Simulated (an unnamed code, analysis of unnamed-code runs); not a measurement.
# The self-interstitial Zn_i (6-fold void) in Li2ZnCl4 (Fd-3m) at charge 0, part 2 of 2

Wanted: the geometry of Zn_i (6-fold void) at charge 0 in Li2ZnCl4 (Fd-3m), and the states that it brings. We take a cell of 56 host atoms with 1 Zn put in.

unnamed code; plane-wave PAW DFT, PBEsol; relaxation and single points of a defect supercell.

So far: Starting point; Relaxation, PBEsol.

**3. Single point on the relaxed structure**

Level of this step: plane-wave PAW DFT, PBEsol; single point of a neutral defect supercell on the structure relaxed with PBEsol; PAW set soft_1 (unnamed code).

This run also reports how far each state near the gap is spread.

q0.point/input.yaml reads:

```yaml
crystal:
  checkpoint: "../q0.relax_smeared.run"
  host: checkpoint
basis:
  ecutwfc: 420
  xc_grid: 2
hamiltonian:
  xc: pbesol
  pseudopotentials: { kind: paw, paw: { folder: soft_1 }, xc_functional: pbe }
kpoints:
  mp_grid: { grid: [1, 1, 1] }
scf:
  occupations: { method: fermi_dirac, width: 0.01 }
  max_iter: 80
output:
  forces: true
  eigenvalues: true
  charged_corrections:
    epsilon: 3.24
    static_epsilon: 8.04
    defect_position: [0.5, 0.5, 0.753276]
  eigenstates: { localisation: true }
  populations: true
  band_densities: [{ bands: [v1, v1] }, { bands: [c1, c1] }]
  write_density: true
  write_potential: true
  volumetric_format: npy
  elf: true
checkpoint:
  read: "../q0.relax_smeared.run"
  write: "../q0.point.run"
  compress: false
  write_wavefunctions: false
  write_every: 100000
```

On the command line:

```bash
$ dft run input.yaml --threads 4 --pin off --max-ram 7536MiB --backend cpu --events-out ev --progress --plain --runs-dir out
```

Numbers of over 12 decimals in the logs are rounded to 6 here.

The program printed:

```text
[...]
crystal.checkpoint: the structure is that of <dir>, a `relax` run, at its step 12: its result, under pbesol at a charge of 0 e; 57 atoms read, 0 with a starting moment; crystal.structure_sha256 for this input is
[...]
Crystal: 57 atoms, lattice volume = 1071.315 Å³
Basis set: ecut = 420 eV, 20863 PW (Γ), exchange–correlation on 144×144×144 points (8 copies of the dense FFT grid, shifted against one another)
Bands: 247, of which v1, the nominal top of the filled ones, is band 190 counted from 1 (189 counted from 0)
Symmetry: 1 space group operations
[...]
k-points: 1
[...]
SCF iter   1: F=—  HF=-66804.939466 eV  |F-HF|=—  |Δ(HF+E_count)|=         —  Δρ=2.57e-6  dr2=9.53e-8  ethr=7.91e-11  ⟨swp⟩=3.0  Hψ=600  notcnv=0
[...]
SCF iter   2: F=-66804.939466 eV  HF=-66804.939466 eV  |F-HF|=1.38e-9  |Δ(HF+E_count)|=   8.53e-9  Δρ=1.22e-6  dr2=2.60e-8  ethr=2.51e-11  ⟨swp⟩=9.0  Hψ=1434  notcnv=0
SCF 1 converged in 2 iterations: F = -66804.939466 eV  dr2 = 2.60e-8
[...]
SCF converged after 2 iterations
Free energy (F): -66804.939466 eV
[...]
Internal energy: -66804.939466 eV  (E = F + TS)
E sigma→0 (E₀):  -66804.939466 eV
Fermi energy:    5.651450 eV
[...]
--- Forces (eV/Å), atoms counted from 1 ---
  atom   1  Li    -0.00002893     0.00006354     0.00034728
  atom   2  Li    -0.00009865     0.00009143     0.00025023
  [... 9 atoms left out ...]
  atom  12  Li     0.00026328     0.00034779    -0.00022186
  [... 7 atoms left out ...]
  atom  20  Zn    -0.00038839    -0.00021383     0.00314260
  [... 1 atom left out ...]
  atom  22  Zn    -0.00047800     0.00055126    -0.00016056
  atom  23  Zn     0.00069638    -0.00059582     0.00001392
  [... 2 atoms left out ...]
  atom  26  Cl    -0.00030929     0.00013709     0.00045210
  [... 2 atoms left out ...]
  atom  29  Cl     0.00001726     0.00019679     0.00015722
  [... 18 atoms left out ...]
  atom  48  Cl     0.00021964     0.00041488    -0.00024938
  [... 2 atoms left out ...]
  atom  51  Cl     0.00012366    -0.00026821     0.00068887
  [... 5 atoms left out ...]
  atom  57  Zn    -0.00020265    -0.00075607    -0.00351972
  max |Σ_I F_I| component: 2.72e-5 eV/Å
--- Band table (eV) ---
[...]
--- Löwdin populations: 57 sites ---
  site symbol       q [e]
     0     Li      2.3503
     1     Li      2.3526
  [... 9 atoms left out ...]
    11     Li      2.3503
  [... 7 atoms left out ...]
    19     Zn     11.1526
  [... 1 atom left out ...]
    21     Zn     10.6070
    22     Zn     10.6070
  [... 2 atoms left out ...]
    25     Cl      7.5907
  [... 2 atoms left out ...]
    28     Cl      7.6333
  [... 18 atoms left out ...]
    47     Cl      7.6333
  [... 2 atoms left out ...]
    50     Cl      7.5907
  [... 5 atoms left out ...]
    56     Zn     11.0606
  spilling = 0.007143 (of n_electrons = 380.000000)
--- Band densities, each state counted as filled ---
  window                                       electrons  max residual (eV)  cut levels
  bands: [v1, v1]                               2.000000            9.2e-10           0
  bands: [c1, c1]                               2.000000             3.8e-5           0
```

It took 6.8 s on 4 threads of Arm Neoverse V1, shared host; peak memory 0.98 GiB; 25 s of CPU time.

States next to the filling edge at the first k-point, on the run's own zero (eigenstates.tsv). The participation number counts the atoms that a state is spread over, of 57; bands count from 0.

```csv
spin,band,energy (eV),occupation,participation,largest share on,share
both,184,2.270,2.00,13.8,Cl29,0.14
both,185,2.318,2.00,32.5,Cl48,0.06
both,186,2.327,2.00,11.8,Cl29,0.17
both,187,2.397,2.00,27.8,Cl29,0.07
both,188,2.491,2.00,22.5,Cl29,0.08
both,189,4.769,2.00,6.3,Zn20,0.27
both,190,6.534,0.00,19.1,Zn22,0.11
both,191,7.426,0.00,20.8,Zn17,0.10
both,192,7.813,0.00,13.1,Zn57,0.18
both,193,8.183,0.00,9.1,Zn23,0.20
both,194,8.218,0.00,10.3,Zn21,0.19
```

Under PBEsol at the zone centre alone, the highest filled state is spread over 6 of 57 atoms, and the lowest empty one, 1.76 eV above it, is spread over 19 of 57 atoms.

Valence electrons by atom (Löwdin), nearest atoms first, with the excess over far atoms of the same element, which can also hold differences between inequivalent host sites (the log counts sites from 0):

```csv
atom,distance from the centre (Å),electrons,excess
Zn57,0.64,11.061,0.445
Cl51,2.06,7.591,-0.003
Cl26,2.06,7.591,-0.003
Cl48,2.57,7.633,0.039
Cl29,2.57,7.633,0.039
Li12,2.73,2.350,-0.001
Li1,2.74,2.350,-0.001
Zn20,2.90,11.153,0.537
```

Smooth density of the highest filled band in the ac plane at fractional y = 0.500, through the centre, with atoms of Zn within 0.45 Å of it.

Ten steps, logarithmic in the rise over the least value, from '0' (0.00 Å⁻³) to '9' (0.20 Å⁻³), each cell a mean:
```
00000000024688888753100000000
00000000024689998753100000000
00000000013678888752000000000
00000000003577987641000000000
00000000001456986530000000000
00000000000232532210000000000
00000000000000000000000000000
00000000000000000000000000000
00000000000000000000000000000
11000000000000000000000000001
11100000000000000000000000111
21110000000000000000000000111
21110000000000000000000000111
11100000000000000000000000011
11000000000000000000000000001
00000000000000000000000000000
00000000000000000000000000000
00000000000000000000000000000
00000000000000000000000000000
00000000000000000000000000000
00000000000000000000000000000
00000000000232113310000000000
00000000012565875541000000000
00000000024677987753100000000
```
Columns run along a (10.2 Å), rows up along c (10.2 Å). Atoms in or near the plane, at fractional coordinates: Zn at (0.00, 0.49), Zn at (0.50, 0.04), Zn at (0.50, 0.82).

Smooth density of the lowest empty band in the ac plane at fractional y = 0.500, through the centre, with atoms of Zn within 0.45 Å of it.

Ten steps, logarithmic in the rise over the least value, from '_' (0.00 × 1e-2 Å⁻³) to '@' (1.43 × 1e-2 Å⁻³), each cell a mean:
```
@@@@@@%%##++--..____..--==++++++++==::______..--**%%@@@@@@
@@@@@@%%**--..________::==++++++==--..______..::++##%%@@@@
%%%%##**==..__________..::--====--::____________::++##%%%%
****++--..________________..==--__________________::==++**
==--::________________......**==__..________________..--==
::....________..______..--==++==--::..____....________..::
....____........______::==******++--..______......______..
________........______--**##%%##**++::______........______
________........____::++##%%%%%%%%**==..____......________
__________........--++##%%@@@@@@@@%%**==::........________
__________....::--==**%%@@@@@@@@@@%%##++--::....__________
..__________..::--++##%%@@@@@@@@@@%%##**==--::..__________
____________..::--++##%%@@@@@@@@@@%%##**==::....__________
____________....::--**##%%@@@@@@@@%%##++::....____________
__________________..--**##%%%%%%%%##++::__________________
__________..__________--++********==::________....________
..............__________::--====--..________..............
......______....________..::::::..__________....____......
--::..__________..__________....________....________..::--
++++--..__________..__________________....__________::==++
####**==::________________________________________--++**##
@@%%%%##++::..__________....____....__________..--**##%%%%
@@@@@@%%**==::..______::--::==--::::..______..--++##%%@@@@
@@@@@@%%##++--..____..--==--++====--::______::==**%%@@@@@@
```
Columns run along a (10.2 Å), rows up along c (10.2 Å). Atoms in or near the plane, at fractional coordinates: Zn at (0.00, 0.49), Zn at (0.50, 0.04), Zn at (0.50, 0.82).

Valence density in the ac plane at fractional y = 0.500, through the centre, with atoms of Zn within 0.45 Å of it. It is the smooth field of the valence electrons, not physical close to the nuclei.

Values in e/Å³, 13 rows by 16 columns, each cell a mean:
```
 0  0  0  0  0  0  0  1  1  0  0  0  0  0  0  0
 0  0  0  0  0  0  0  2  3  0  0  0  0  0  0  0
 0  0  0  0  0  0  0  8 16  1  0  0  0  0  0  0
 0  0  0  0  0  0  0  0  0  0  0  0  0  0  0  0
 0  0  0  0  0  0  0  0  0  0  0  0  0  0  0  0
 1  0  0  0  0  0  0  0  0  0  0  0  0  0  0  1
17  1  0  0  0  0  0  0  0  0  0  0  0  0  0  9
 1  0  0  0  0  0  0  0  0  0  0  0  0  0  0  1
 0  0  0  0  0  0  0  0  0  0  0  0  0  0  0  0
 0  0  0  0  0  0  0  0  0  0  0  0  0  0  0  0
 0  0  0  0  0  0  0  0  0  0  0  0  0  0  0  0
 0  0  0  0  0  0  0  1  2  0  0  0  0  0  0  0
 0  0  0  0  0  0  0  9 17  1  0  0  0  0  0  0
```
Columns run along a (10.2 Å), rows up along c (10.2 Å). Atoms in or near the plane, at fractional coordinates: Zn at (0.00, 0.49), Zn at (0.50, 0.04), Zn at (0.50, 0.82).

From the caveats of place-levels on the PBEsol run of this state at the zone centre alone, each cut to its opening words:

- charge 0: its only k-point is the zone centre, where a defect's energies can be off by tenths of an eV or more
- charge 0: its alignment with the host at atomic sites is doubtful: the mean over the far sites moves by +0.0860 eV from their farther parts to their nearer, more than [...]
- charge 0: its displacements don't fall off away from the defect: farther atoms stand 0.048 Å off the host's places

**4. Summary of results**

```
charge                                                                 : 0
total moment                                                           : none, the run has no spin polarisation
energy gained in the first finished relaxation of this state as set up : 3.87 eV, from the start as set up
largest displacement from the places given at the start                : 0.71 Å
neighbours of Zn57                                                     : Zn 2.26, Cl 2.45, Cl 2.45, Cl 2.48, Cl 2.48, Li 3.13, Li 3.14 Å
highest filled state at the first k-point                              : spread over 6 of 57 atoms
lowest empty state at the first k-point                                : 1.76 eV above it, spread over 19 of 57 atoms
```

What this shows: At charge 0 the cell relaxes by 3.87 eV from its start (a figure that depends in part on that start) in its first finished relaxation; after the last one (PBEsol) atoms stand up to 0.71 Å from the places given at the start; at the first k-point the highest filled state is spread over 6 of 57 atoms and the lowest empty one lies 1.76 eV above it. place-levels (PBEsol) holds charge 0 at 0 μB, and puts (+1/0) at 2.38 eV above the valence top, with a gap of 4.19 eV. The energy fell by 3.870 eV from the randomly displaced start; against the sites as typed, Cl29 ends farthest off, by 0.71 Å, once the mean shift is taken out. Zn57 ends 0.64 Å from where it was put, so the defect's name tells the start alone. What this leaves open: sampling at the zone centre alone can move energies of charged and open-shell states by tenths of an eV or more in cells of this size; PBEsol makes the gap too small and tends to spread out bound carriers.

[Logs are printed without paths, hosts, clocks, repeated set-up lines and the standing remarks that a program may print on its own settings, such as how far it seeks lower states.]

[Hosts, paths, dates, database ids (printed as entryN), source tags and the programs' standing remarks are cut or masked in the printed files.]

[A defect's name tells the site on which it was built; relaxed atoms can leave that site.]

[For some hosts the program warned that the k-mesh of the response run may be too coarse for force constants and the static dielectric constant; such warnings are not shown here.]
